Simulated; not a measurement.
# Preparing CaC2 (C2/c) as a host crystal, part 3 of 3

Aim: the runs on the perfect crystal CaC2 (C2/c) that a defect calculation needs first.

Plane-wave PAW DFT, LDA; relaxation of the host's cell and atoms; PAW set soft_1 (the session's first sound run).

So far: The starting structure; Host cell relaxation; Primitive cell on a dense mesh; Self-consistent run; Defect free supercell relaxed from its symmetric sites.

### Step 6. Defect free supercell relaxed from displaced atoms

This step: plane-wave PAW DFT, LDA; relaxation of the defect-free supercell from random displacements, a test of the host's stability; PAW set soft_1.

File pristine.rattled/input.yaml:

```yaml
crystal:
  lattice:
    - [6.4215985003, -4.0059231869, 0.0971140879]
    - [9.6323977504, 6.0088847803, 0.1456711318]
    - [-2.0361924581, 0.0, 6.9116293542]
  atoms:
    - { symbol: Ca, position: [0.0836173858, 0.2775884095, 0.75] }
    - { symbol: Ca, position: [0.4163826142, 0.0557449238, 0.25] }
    - { symbol: C, position: [0.2129438876, 0.049007228, 0.5612144134] }
    - { symbol: C, position: [0.426489158, 0.1913707416, 0.9387855866] }
    - { symbol: C, position: [0.073510842, 0.1419625917, 0.0612144134] }
    - { symbol: C, position: [0.2870561124, 0.2843261053, 0.4387855866] }
    - { symbol: Ca, position: [0.0836173858, 0.6109217428, 0.75] }
    - { symbol: Ca, position: [0.4163826142, 0.3890782572, 0.25] }
    - { symbol: C, position: [0.2129438876, 0.3823405613, 0.5612144134] }
    - { symbol: C, position: [0.426489158, 0.524704075, 0.9387855866] }
    - { symbol: C, position: [0.073510842, 0.475295925, 0.0612144134] }
    - { symbol: C, position: [0.2870561124, 0.6176594387, 0.4387855866] }
    - { symbol: Ca, position: [0.0836173858, 0.9442550762, 0.75] }
    - { symbol: Ca, position: [0.4163826142, 0.7224115905, 0.25] }
    - { symbol: C, position: [0.2129438876, 0.7156738947, 0.5612144134] }
    - { symbol: C, position: [0.426489158, 0.8580374083, 0.9387855866] }
    - { symbol: C, position: [0.073510842, 0.8086292584, 0.0612144134] }
    - { symbol: C, position: [0.2870561124, 0.950992772, 0.4387855866] }
    - { symbol: Ca, position: [0.5836173858, 0.2775884095, 0.75] }
    - { symbol: Ca, position: [0.9163826142, 0.0557449238, 0.25] }
    - { symbol: C, position: [0.7129438876, 0.049007228, 0.5612144134] }
    - { symbol: C, position: [0.926489158, 0.1913707416, 0.9387855866] }
    - { symbol: C, position: [0.573510842, 0.1419625917, 0.0612144134] }
    - { symbol: C, position: [0.7870561124, 0.2843261053, 0.4387855866] }
    - { symbol: Ca, position: [0.5836173858, 0.6109217428, 0.75] }
    - { symbol: Ca, position: [0.9163826142, 0.3890782572, 0.25] }
    - { symbol: C, position: [0.7129438876, 0.3823405613, 0.5612144134] }
    - { symbol: C, position: [0.926489158, 0.524704075, 0.9387855866] }
    - { symbol: C, position: [0.573510842, 0.475295925, 0.0612144134] }
    - { symbol: C, position: [0.7870561124, 0.6176594387, 0.4387855866] }
    - { symbol: Ca, position: [0.5836173858, 0.9442550762, 0.75] }
    - { symbol: Ca, position: [0.9163826142, 0.7224115905, 0.25] }
    - { symbol: C, position: [0.7129438876, 0.7156738947, 0.5612144134] }
    - { symbol: C, position: [0.926489158, 0.8580374083, 0.9387855866] }
    - { symbol: C, position: [0.573510842, 0.8086292584, 0.0612144134] }
    - { symbol: C, position: [0.7870561124, 0.950992772, 0.4387855866] }
basis:
  ecutwfc: 420
  xc_grid: 2
hamiltonian:
  xc: lda
  pseudopotentials: { kind: paw, paw: { folder: soft_1 }, xc_functional: pbe }
kpoints:
  mp_grid: { grid: [1, 1, 1], shift: [0.25, 0.25, 0.25] }
scf:
  occupations: { method: fermi_dirac, width: 0.01 }
  max_iter: 80
output:
  forces: true
relax:
  f_tol: 0.01
  max_steps: 120
  random_displacement: { amplitude: 0.08, seed: 10000 }
checkpoint:
  write: "../pristine.rattled.run"
  compress: false
  write_wavefunctions: false
  write_every: 100000
```

The run is started by

```
dft run input.yaml --threads 4 --pin off --max-ram 15073MiB --backend cpu --events-out ev --progress --plain --runs-dir out
```

Numbers of over 12 decimals in the logs are rounded to 6 here.

Log:

```text
[...]
Crystal: 36 atoms, lattice volume = 535.770 Å³
Basis set: ecut = 420 eV, 10471 PW (Γ), exchange–correlation on 108×160×100 points (8 copies of the dense FFT grid, shifted against one another)
Bands: 144, of which v1, the nominal top of the filled ones, is band 108 counted from 1 (107 counted from 0)
Symmetry: 1 space group operations
k-points: 1
[...]
SCF iter   1: F=—  HF=-27114.005249 eV  |F-HF|=—  |Δ(HF+E_count)|=         —  Δρ=9.24e-2  dr2=4.01e1  ethr=3.10e-3  ⟨swp⟩=7.0  Hψ=631  notcnv=0  defer=14
[...]
SCF iter  10: F=-27098.219317 eV  HF=-27098.219317 eV  |F-HF|=2.05e-8  |Δ(HF+E_count)|=   1.91e-8  Δρ=5.35e-6  dr2=1.17e-7  ethr=1.16e-9  ⟨swp⟩=4.0  Hψ=365  notcnv=0
SCF 1 converged in 10 iterations: F = -27098.219317 eV  dr2 = 1.17e-7
[...]
relax step   1: F+E_penalty+E_count = -27098.21931662 eV  Δ(F+E_penalty+E_count) = +0.000e0 eV  max|allowed force component| = 1.335e1 eV/Å  Δτ_max = 0.0000 Å  (10 SCF iters, dr2 threshold 2.50e-6 eV, accepted)
[...]
relax step   2: F+E_penalty+E_count = -27099.96729005 eV  Δ(F+E_penalty+E_count) = -1.748e0 eV  max|allowed force component| = 1.039e0 eV/Å  Δτ_max = 0.1967 Å  (7 SCF iters, dr2 threshold 1.00e-4 eV, accepted)
relax step   3: F+E_penalty+E_count = -27100.36774783 eV  Δ(F+E_penalty+E_count) = -4.005e-1 eV  max|allowed force component| = 5.747e-2 eV/Å  Δτ_max = 0.1164 Å  (6 SCF iters, dr2 threshold 6.74e-5 eV, accepted)
relax step   4: F+E_penalty+E_count = -27100.32611609 eV  Δ(F+E_penalty+E_count) = +4.163e-2 eV  max|allowed force component| = 3.047e-1 eV/Å  Δτ_max = 0.0786 Å  (8 SCF iters, dr2 threshold 2.06e-7 eV, rejected (line search))
relax step   5: F+E_penalty+E_count = -27100.37189230 eV  Δ(F+E_penalty+E_count) = -4.144e-3 eV  max|allowed force component| = 4.625e-2 eV/Å  Δτ_max = 0.0298 Å  (8 SCF iters, accepted)
relax step   6: F+E_penalty+E_count = -27100.37294316 eV  Δ(F+E_penalty+E_count) = -1.051e-3 eV  max|allowed force component| = 2.033e-2 eV/Å  Δτ_max = 0.0085 Å  (7 SCF iters, dr2 threshold 1.34e-7 eV, accepted)
SCF iter   1: F=—  HF=-27100.372433 eV  |F-HF|=—  |Δ(HF+E_count)|=         —  Δρ=2.51e-4  dr2=2.08e-4  ethr=1.12e-6  ⟨swp⟩=3.0  Hψ=278  notcnv=0  defer=28
[...]
SCF iter   5: F=-27100.373035 eV  HF=-27100.373035 eV  |F-HF|=1.57e-8  |Δ(HF+E_count)|=   3.70e-8  Δρ=2.15e-6  dr2=3.00e-8  ethr=4.63e-11  ⟨swp⟩=4.0  Hψ=412  notcnv=0
SCF 7 converged in 5 iterations: F = -27100.373035 eV  dr2 = 3.00e-8
relax step   7: F+E_penalty+E_count = -27100.37303454 eV  Δ(F+E_penalty+E_count) = -9.137e-5 eV  max|allowed force component| = 3.496e-3 eV/Å  Δτ_max = 0.0027 Å  (5 SCF iters, accepted)
SCF converged after 5 iterations
Free energy (F): -27100.373035 eV
[...]
Internal energy: -27100.373035 eV  (E = F + TS)
E sigma→0 (E₀):  -27100.373035 eV
Fermi energy:    6.269664 eV
[...]
--- Forces (eV/Å), atoms counted from 1 ---
  atom   1  Ca    -0.00089224     0.00022051     0.00140511
  atom   2  Ca    -0.00097116    -0.00080968    -0.00156918
  atom   3  C     -0.00029543     0.00022196    -0.00015564
  atom   4  C      0.00048697    -0.00147797     0.00004354
  atom   5  C      0.00003769    -0.00042772    -0.00051479
  atom   6  C     -0.00052263     0.00086117     0.00130812
  atom   7  Ca     0.00152332    -0.00076194     0.00126268
  atom   8  Ca    -0.00067833    -0.00261303    -0.00090309
  atom   9  C     -0.00079044    -0.00137556     0.00056373
  atom  10  C      0.00017290    -0.00146048     0.00027599
  atom  11  C      0.00056160    -0.00065752    -0.00027432
  atom  12  C      0.00000752     0.00028705    -0.00027991
  atom  13  Ca     0.00239396     0.00022495     0.00120424
  atom  14  Ca    -0.00194710    -0.00004213    -0.00101203
  atom  15  C     -0.00003521     0.00044688     0.00014747
  atom  16  C      0.00128580    -0.00349781     0.00181085
  atom  17  C      0.00039119    -0.00014297     0.00006541
  atom  18  C      0.00057419     0.00081357    -0.00072554
  atom  19  Ca     0.00276459     0.00019705     0.00195167
  atom  20  Ca    -0.00107493     0.00121090    -0.00068878
  atom  21  C     -0.00073580     0.00026808     0.00031875
  atom  22  C     -0.00072415     0.00078596     0.00026757
  atom  23  C     -0.00023689     0.00031447    -0.00163019
  atom  24  C      0.00097442    -0.00090998     0.00028526
  atom  25  Ca     0.00092065     0.00006743     0.00143425
  atom  26  Ca    -0.00235691    -0.00077379    -0.00204505
  atom  27  C     -0.00039168    -0.00032163     0.00083621
  atom  28  C      0.00031784     0.00062522    -0.00038329
  atom  29  C      0.00001318     0.00200318    -0.00003115
  atom  30  C      0.00117087    -0.00037156     0.00091585
  atom  31  Ca     0.00111846     0.00087090    -0.00006067
  atom  32  Ca    -0.00116838     0.00151045    -0.00183569
  atom  33  C     -0.00076604     0.00015421     0.00030625
  atom  34  C     -0.00056943     0.00090815     0.00053510
  atom  35  C     -0.00082541     0.00347004    -0.00241047
  atom  36  C      0.00031444     0.00010441    -0.00033906
  max |Σ_I F_I| component: 7.92e-5 eV/Å
--- Relaxed structure (7 steps of the walk, 6 accepted, 0 SCFs on fresh bases) ---
  F+E_penalty+E_count = -27100.37303454 eV   max|allowed force component| = 3.496e-3 eV/Å
  atoms:
    - { symbol: Ca, position: [0.085102, 0.277133, 0.748131] }
    - { symbol: Ca, position: [0.414366, 0.054714, 0.248983] }
    - { symbol: C, position: [0.213353, 0.048912, 0.558981] }
    - { symbol: C, position: [0.427883, 0.193098, 0.937472] }
    - { symbol: C, position: [0.071535, 0.138784, 0.059749] }
    - { symbol: C, position: [0.286235, 0.282910, 0.438136] }
    - { symbol: Ca, position: [0.085000, 0.610478, 0.748214] }
    - { symbol: Ca, position: [0.414303, 0.388083, 0.248801] }
    - { symbol: C, position: [0.213172, 0.382343, 0.558829] }
    - { symbol: C, position: [0.427820, 0.526370, 0.937383] }
    - { symbol: C, position: [0.071495, 0.472132, 0.059685] }
    - { symbol: C, position: [0.286266, 0.616227, 0.438123] }
    - { symbol: Ca, position: [0.085082, 0.943756, 0.748212] }
    - { symbol: Ca, position: [0.414452, 0.721346, 0.248808] }
    - { symbol: C, position: [0.213276, 0.715569, 0.558970] }
    - { symbol: C, position: [0.427828, 0.859695, 0.937545] }
    - { symbol: C, position: [0.071620, 0.805400, 0.059719] }
    - { symbol: C, position: [0.286275, 0.949471, 0.438250] }
    - { symbol: Ca, position: [0.585103, 0.277058, 0.748123] }
    - { symbol: Ca, position: [0.914422, 0.054645, 0.248893] }
    - { symbol: C, position: [0.713246, 0.048877, 0.558946] }
    - { symbol: C, position: [0.927992, 0.193005, 0.937320] }
    - { symbol: C, position: [0.571544, 0.138743, 0.059714] }
    - { symbol: C, position: [0.786156, 0.282839, 0.438092] }
    - { symbol: Ca, position: [0.585052, 0.610425, 0.748157] }
    - { symbol: Ca, position: [0.914351, 0.388036, 0.248864] }
    - { symbol: C, position: [0.713201, 0.382276, 0.558815] }
    - { symbol: C, position: [0.927842, 0.526339, 0.937344] }
    - { symbol: C, position: [0.571622, 0.472032, 0.059518] }
    - { symbol: C, position: [0.786090, 0.616220, 0.438086] }
    - { symbol: Ca, position: [0.585133, 0.943747, 0.748361] }
    - { symbol: Ca, position: [0.914495, 0.721310, 0.248934] }
    - { symbol: C, position: [0.713293, 0.715600, 0.558950] }
    - { symbol: C, position: [0.927968, 0.859685, 0.937431] }
    - { symbol: C, position: [0.571720, 0.805420, 0.059658] }
    - { symbol: C, position: [0.786291, 0.949483, 0.438194] }
```

The job ended after 22 s (4 threads of Intel Xeon Platinum 8259CL at 2.50GHz (Skylake/Cascade Lake), shared host; peak memory 0.77 GiB; 75 s of CPU time).

Step by step:

| step | energy less that of the first step (eV) | largest force component (eV/Å) |
| --- | --- | --- |
| 1 | 0.0000 | 13.3493 |
| 2 | -1.7480 | 1.0388 |
| 3 | -2.1484 | 0.0575 |
| 4 | -2.1068 | 0.3047 |
| 5 | -2.1526 | 0.0462 |
| 6 | -2.1536 | 0.0203 |
| 7 | -2.1537 | 0.0035 |

Relaxation step 4 was tried and not accepted.

The atoms that moved most (Å, from the sites as typed, ahead of the random displacement, the mean shift of all atoms taken out):

| atom | dx | dy | dz | length |
| --- | --- | --- | --- | --- |
| C4 | 0.034 | 0.008 | 0.002 | 0.035 |
| C23 | -0.034 | -0.008 | -0.001 | 0.035 |
| C22 | 0.035 | 0.007 | 0.000 | 0.035 |
| C34 | 0.034 | 0.008 | 0.001 | 0.035 |
| C29 | -0.034 | -0.008 | -0.002 | 0.035 |
| C17 | -0.034 | -0.008 | -0.001 | 0.035 |
| C5 | -0.034 | -0.008 | -0.001 | 0.035 |
| C11 | -0.034 | -0.007 | -0.001 | 0.035 |

The relaxed structure:

```xyz
36
Lattice="6.4216 -4.0059 0.0971 9.6324 6.0089 0.1457 -2.0362 0.0000 6.9116" Properties=species:S:1:pos:R:3 pbc="T T T"
Ca    1.6926    1.3243    5.2194
Ca    2.6809   -1.3311    1.7691
C     0.7030   -0.5608    3.8913
C     2.6988   -0.5538    6.5491
C     1.6745    0.5474    0.4401
C     3.6711    0.5533    3.0972
Ca    4.9027    3.3278    5.2686
Ca    5.8921    0.6723    1.8164
C     3.9139    1.4435    3.9388
C     5.9088    1.4491    6.5971
C     4.8853    2.5506    0.4882
C     6.8819    2.5561    3.1457
Ca    8.1135    5.3301    5.3171
Ca    9.1031    2.6742    1.8650
C     7.1241    3.4454    3.9883
C     9.1192    3.4520    6.6467
C     8.0963    4.5527    0.5370
C    10.0917    4.5585    3.1951
Ca    4.9027   -0.6791    5.2679
Ca    5.8916   -3.3348    1.8170
C     3.9129   -2.5635    3.9396
C     5.9097   -2.5577    6.5966
C     4.8851   -1.4559    0.4884
C     6.8808   -1.4497    3.1455
Ca    8.1134    1.3243    5.3167
Ca    9.1026   -1.3312    1.8654
C     7.1243   -0.5600    3.9873
C     9.1195   -0.5542    6.6454
C     8.0963    0.5465    0.5356
C    10.0916    0.5538    3.1940
Ca   11.3242    3.3269    5.3667
Ca   12.3136    0.6709    1.9144
C    10.3353    1.4426    4.0368
C    12.3311    1.4484    6.6945
C    11.3080    2.5494    0.5852
C    13.3028    2.5555    3.2433
```

The relaxation ends 60 meV an atom lower than the displaced start, with a largest force component of 0.0035 eV/Å.

### Step 7. Results

```json
{"primitive cell vectors, lengths": "3.785, 3.785, 7.205 Å", "supercell relaxed in its symmetry less the displaced and relaxed one": "0.000 eV", "energy an atom at one point at (¼, ¼, ¼) less that on the dense mesh": "0.000 eV"}
```

Step 2: The cell shrank by 7.7 % in volume. Step 2: From the first step to the last the energy fell by 0.105 eV, across changes of basis, and the largest move was 0.039 Å (C5 and 3 other atoms alike). Step 6: The energy fell by 2.154 eV from the randomly displaced start; against the sites as typed, C4 ends farthest off, by 0.04 Å, once the mean shift is taken out. The displaced cell ends within 0.01 eV of the symmetric one relaxed in its symmetry; both have left the space group of the host as typed, so the structure that they share lies below it at these k-points. All at zero temperature.

[Logs are printed without paths, hosts, clocks, repeated set-up lines and the standing remarks that a program may print on its own settings, such as how far it seeks lower states.]

[Hosts, paths, dates, database ids (printed as entryN), source tags and the programs' standing remarks are cut or masked in the printed files.]

[Runs of the host that timed out are not shown.]

[For some hosts the program warned that the k-mesh of the response run may be too coarse for force constants and the static dielectric constant; such warnings are not always shown.]
